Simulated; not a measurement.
# Charge state +1 of Cl_i (4-fold void) in ThCl4 (I4_1/amd), part 2 of 2

Wanted: the geometry of Cl_i (4-fold void) at charge +1 in ThCl4 (I4_1/amd), and the states that it brings. We take a cell of 40 host atoms with 1 Cl put in.

Plane-wave PAW DFT, PBEsol; relaxation and single points of a defect supercell at fixed charge in a uniform background.

So far: The starting structure; Relaxation, PBEsol.

### Step 3. Levels and charges at this geometry

Level of this step: plane-wave PAW DFT, PBEsol; single point of a charged defect supercell on the structure relaxed with PBEsol.

This run also reports how far each state near the gap is spread, and the spin density at the nuclei.

Contents of qp1_M2.point/input.yaml:

```yaml
crystal:
  checkpoint: "../qp1_M2.relax.run"
  host: checkpoint
total_charge: 1
basis:
  ecutwfc: 420
  xc_grid: 2
hamiltonian:
  xc: pbesol
kpoints:
  mp_grid: { grid: [1, 1, 1] }
magnetization:
  spin_polarized: true
  initial_magnetization: 2
  spin_locking: { lock_magnetization: hard }
scf:
  occupations: { method: fermi_dirac, width: 0.01 }
  max_iter: 60
output:
  forces: true
  eigenvalues: true
  charged_corrections:
    epsilon: [4.06, 4.06, 3.65]
    static_epsilon: [11.69, 11.69, 6.61]
    defect_position: [0.375, 0.875, 0.395513]
  eigenstates: { localisation: true }
  populations: true
  efg: {}
checkpoint:
  read: "../qp1_M2.relax.run"
  write: "../qp1_M2.point.run"
  compress: false
  write_wavefunctions: false
  write_every: 100000
```

Run with:

```sh
$ dft run input.yaml --threads 4 --pin off --max-ram 7536MiB --backend cpu --events-out ev --progress --plain --runs-dir out
```

Numbers of over 12 decimals in the logs are rounded to 6 here.

The program printed:

```text
[...]
crystal.checkpoint: the structure is that of <dir>, a `relax` run, at its step 13: its result, under pbesol at a charge of 1 e; 41 atoms read, 0 with a starting moment; crystal.structure_sha256 for this input is
Th: projections on atomic orbitals take those of the free atom [Xe 4f14 5d10] 5f0 6s2 6p6 6d2 7s2, of charge +0.00 (hamiltonian.pseudopotentials.projection_atoms); [...]
Th: output.efg is read without spin–orbit coupling, which moves field gradients at and beside such atoms by some per cent and up to a factor of two; PAW files take it under magnetization.noncollinear and magnetization.spin_orbit
[...]
Crystal: 41 atoms, lattice volume = 1070.020 Å³
Basis set: ecut = 420 eV, 20853 PW (Γ), exchange–correlation on 160×160×160 points (8 copies of the dense FFT grid, shifted against one another)
Bands: 205, of which v1, the nominal top of the filled ones, is band 163 counted from 1 (162 counted from 0)
Symmetry: 1 space group operations
[...]
k-points: 1
[...]
Stability of the state it starts from, as read at its close in the collinear treatment: not read negative (Ritz values of 1 − χ₀K, real part plus size of imaginary part, from 0.96 to 1.0, by its mixing steps under no symmetry); [...]
Starting moments: Σ|m| = 2 μB on 41 of 41 sites; this step starts from the density that it was given
[...]
iter 1 solved again at ethr=1.76e-12 eV; its pass at ethr=3.10e-3 eV (dr2=5.74e-9 eV) is discarded
[...]
SCF iter   2: F=-139545.641213 eV  HF=-139545.641213 eV  |F-HF|=3.09e-9  |Δ(HF+E_count)|=   1.28e-9  Δρ=2.01e-7 (↑1.63e-7 ↓2.01e-7)  dr2=2.64e-9  dr2_m=3.83e-11  M=2.000 μB ∫|m|=2.157 μB  ethr=1.74e-12  ⟨swp⟩=2.0  Hψ=626  notcnv=0
SCF 1 converged in 2 iterations: F = -139545.641213 eV  dr2 = 2.64e-9
[...]
SCF converged after 2 iterations
Magnetization: 2.0000 μB (164.0000 up, 162.0000 down)
Absolute magnetization: 2.1582 μB (∫|ρ↑−ρ↓|, with the PAW one-centre terms)
[...]
Per-site moments (μB) at R_I (Å): [(-0.0014677, 1.116230), (-0.00269331, 1.128818), (-0.0012678, 1.118211), [... 38 left out ...]
Free energy (F): -139545.641213 eV
[...]
Internal energy: -139545.641212 eV  (E = F + TS)
E sigma→0 (E₀):  -139545.641213 eV
Entropy (-TS):   -0.000001 eV (-0.000 meV/atom)
Fermi energy:    4.463733 (↑ 6.308736, ↓ 4.282503) eV
[...]
--- Forces (eV/Å), atoms counted from 1 ---
  atom   1  Th     0.00031264    -0.00250765     0.00323362
  atom   2  Th     0.00204323     0.00049592    -0.00095110
  [... 3 atoms left out ...]
  atom   6  Th     0.00014151     0.00246882     0.00023284
  atom   7  Th    -0.00412372    -0.00265376    -0.00176052
  [... 2 atoms left out ...]
  atom  10  Cl    -0.00088997     0.00057028    -0.00001495
  [... 7 atoms left out ...]
  atom  18  Cl    -0.00064396    -0.00254366    -0.00242784
  [... 8 atoms left out ...]
  atom  27  Cl     0.00301543     0.00379886    -0.00203264
  [... 2 atoms left out ...]
  atom  30  Cl    -0.00255331     0.00472565    -0.00001586
  [... 3 atoms left out ...]
  atom  34  Cl    -0.00262286     0.00237708    -0.00118625
  [... 2 atoms left out ...]
  atom  37  Cl    -0.00153821    -0.00234522    -0.00030970
  [... 3 atoms left out ...]
  atom  41  Cl    -0.00327670    -0.00200569    -0.00157088
  max |Σ_I F_I| component: 7.40e-6 eV/Å
--- PAW observables at the nuclei: V_zz in 10²¹ V/m², potentials from the cell's mean, atoms counted from 1 ---
  [... 2 lines on atoms farther from the defect left out ...]
  atom   2  Th V_zz =   +16.904890   η = 0.9403   by run symmetry: allowed
            electrostatic potential = -20408.883998 V   contact ρ = 31035252.314910 e/Å³   contact ρ_s (e/Å³): all electrons -0.508800, valence -0.553556
  [... 6 lines on atoms farther from the defect left out ...]
  atom   6  Th V_zz =   +17.304412   η = 0.6923   by run symmetry: allowed
[...]
atom   7  Th V_zz =   +14.269818   η = 0.2075   by run symmetry: allowed
[...]
atom  10  Cl V_zz =    +5.749421   η = 0.6517   by run symmetry: allowed
[...]
atom  18  Cl V_zz =    +4.814220   η = 0.3606   by run symmetry: allowed
[...]
atom  27  Cl V_zz =    +5.614993   η = 0.9024   by run symmetry: allowed
[...]
atom  30  Cl V_zz =    +5.443604   η = 0.7897   by run symmetry: allowed
[...]
atom  34  Cl V_zz =    +5.305268   η = 0.6589   by run symmetry: allowed
[...]
atom  37  Cl V_zz =   +17.051566   η = 0.4358   by run symmetry: allowed
[...]
atom  41  Cl V_zz =   +16.471860   η = 0.4686   by run symmetry: allowed
[...]
F Makov-Payne    = n/a  (the rows are of the electrons' constant alone; dft place-levels tells what screens the charge)
[...]
--- Band table (eV) ---
[...]
--- Löwdin populations: 41 sites ---
  site symbol       q [e]    m [muB]
     0     Th     11.2048    -0.0067
     1     Th     11.2272    -0.0145
  [... 3 atoms left out ...]
     5     Th     11.2202    -0.0123
     6     Th     11.2039    -0.0064
  [... 2 atoms left out ...]
     9     Cl      7.1278     0.0490
  [... 7 atoms left out ...]
    17     Cl      7.1426     0.0636
  [... 8 atoms left out ...]
    26     Cl      7.1408     0.0392
  [... 2 atoms left out ...]
    29     Cl      7.1382     0.0195
  [... 3 atoms left out ...]
    33     Cl      7.1467     0.0299
  [... 2 atoms left out ...]
    36     Cl      7.0129     0.4492
  [... 3 atoms left out ...]
    40     Cl      7.0121     0.4300
  spilling = 0.003260 (of n_electrons = 326.000000)
```

Wall time 17 s (4 threads of Arm Neoverse V1, shared host); peak memory 1.6 GiB; 58 s of CPU time.

From eigenstates.tsv, first k-point; energies on the run's zero. The participation number counts the atoms that a state is spread over, of 41; bands count from 0.

```
spin  band  energy (eV)  occupation  participation  largest share on  share
down   156        3.955        1.00           28.3              Cl27   0.06
down   157        3.975        1.00           21.4              Cl26   0.10
down   158        4.041        1.00           24.5              Cl32   0.08
down   159        4.074        1.00           30.7              Cl13   0.05
down   160        4.091        1.00           25.4              Cl27   0.08
down   161        4.157        1.00           17.9              Cl10   0.09
down   162        4.409        0.00           32.4              Cl39   0.04
down   163        5.224        0.00            3.1              Cl37   0.40
down   164        8.101        0.00            6.9               Th6   0.25
down   165        8.136        0.00            8.4               Th2   0.20
down   166        8.141        0.00            6.7               Th2   0.32
  up   158        4.002        1.00           21.5              Cl32   0.10
  up   159        4.043        1.00           31.4              Cl13   0.05
  up   160        4.060        1.00           26.0              Cl27   0.07
  up   161        4.119        1.00           19.4              Cl10   0.08
  up   162        4.336        1.00           32.4              Cl39   0.04
  up   163        4.519        1.00            4.0              Cl37   0.34
  up   164        8.099        0.00            6.9               Th6   0.26
  up   165        8.134        0.00            8.2               Th2   0.22
  up   166        8.140        0.00            7.0               Th2   0.31
  up   167        8.146        0.00            8.9               Th6   0.21
  up   168        8.166        0.00            8.6               Th2   0.23
```

Under PBEsol at the zone centre alone, the highest filled state is spin up, spread over 4 of 41 atoms, and the lowest empty one, 0.11 eV below it, is spin down, spread over 32 of 41 atoms.

Valence electrons by atom (Löwdin), nearest atoms first, with the excess over far atoms of the same element, which can also hold differences between inequivalent host sites (the log counts sites from 0):

```
atom  distance from the centre (Å)  electrons  excess
Cl41                          1.00      7.012  -0.122
Cl18                          2.49      7.143   0.008
Cl27                          2.65      7.141   0.007
Cl10                          2.91      7.128  -0.006
 Th2                          3.16     11.227   0.029
Cl34                          3.39      7.147   0.013
 Th6                          3.44     11.220   0.022
Cl30                          3.48      7.138   0.004
```

The largest moments in the atoms' spheres: Cl37 0.38, Cl41 0.36, Cl20 0.07, Cl18 0.06, Cl10 0.05, Cl33 0.04 μB.

Contact couplings A = (2/3) μ0 ge μB gN μN ρs / (2S h), for each element's most abundant magnetic isotope:

```
atom  isotope  distance from the centre (Å)  contact spin density (e/Å³)  A (MHz)
Cl41     35Cl                          1.00                        0.370     12.0
Cl37     35Cl                          3.49                        0.366     11.9
Cl20     35Cl                          6.54                        0.177      5.7
 Th2    229Th                          3.16                       -0.509     -5.4
 Th6    229Th                          3.44                       -0.440     -4.7
Cl18     35Cl                          2.49                        0.118      3.8
 Th5    229Th                          6.40                       -0.252     -2.7
 Th7    229Th                          3.59                       -0.238     -2.5
 Th3    229Th                          4.67                       -0.237     -2.5
 Th4    229Th                          6.52                       -0.235     -2.5
```

### Step 4. Outcome

```
charge                                                                 : +1
total moment                                                           : 2.00 μB, locked in the input
energy over the lowest state of this charge, uncorrected               : 0.91 eV
energy gained in the first finished relaxation of this state as set up : 3.04 eV, from the start as set up
largest displacement from the places given at the start                : 1.16 Å
neighbours of Cl41                                                     : Cl 2.55, Th 2.91, Th 2.94, Cl 3.07, Cl 3.16, Cl 3.27, Cl 3.29 Å
highest filled state at the first k-point                              : spin up, spread over 4 of 41 atoms
lowest empty state at the first k-point                                : 0.11 eV below it, spin down, spread over 32 of 41 atoms
largest moment in an atom's sphere                                     : 0.38 μB on Cl37; 1 other comes within a tenth of that
```

At charge +1 the cell relaxes by 3.04 eV from its start (a figure that depends in part on that start) in its first finished relaxation; after the last one (PBEsol) atoms stand up to 1.16 Å from the places given at the start; at the first k-point the highest filled state is spread over 4 of 41 atoms and the lowest empty one lies 0.11 eV below it. Another run of this charge, with another spin or start, lies 0.91 eV lower under PBEsol at the zone centre alone, so this is not the ground state. The energy fell by 3.041 eV from the randomly displaced start; against the sites as typed, Cl37 ends farthest off, by 1.16 Å, once the mean shift is taken out. Cl41 ends 1.00 Å from where it was put, so the defect's name tells the start alone. Limits: sampling at the zone centre alone can move energies of charged and open-shell states by tenths of an eV or more in cells of this size; PBEsol makes the gap too small and tends to spread out bound carriers; spin–orbit coupling, which can matter with heavy atoms, is left out.

[Logs are printed without paths, hosts, clocks, repeated set-up lines and the standing remarks that a program may print on its own settings, such as how far it seeks lower states.]

[Hosts, paths, dates, database ids (printed as entryN), source tags and the programs' standing remarks are cut or masked in the printed files.]

[A defect's name tells the site on which it was built; relaxed atoms can leave that site.]

[For some hosts the program warned that the k-mesh of the response run may be too coarse for force constants and the static dielectric constant; such warnings are not shown here.]
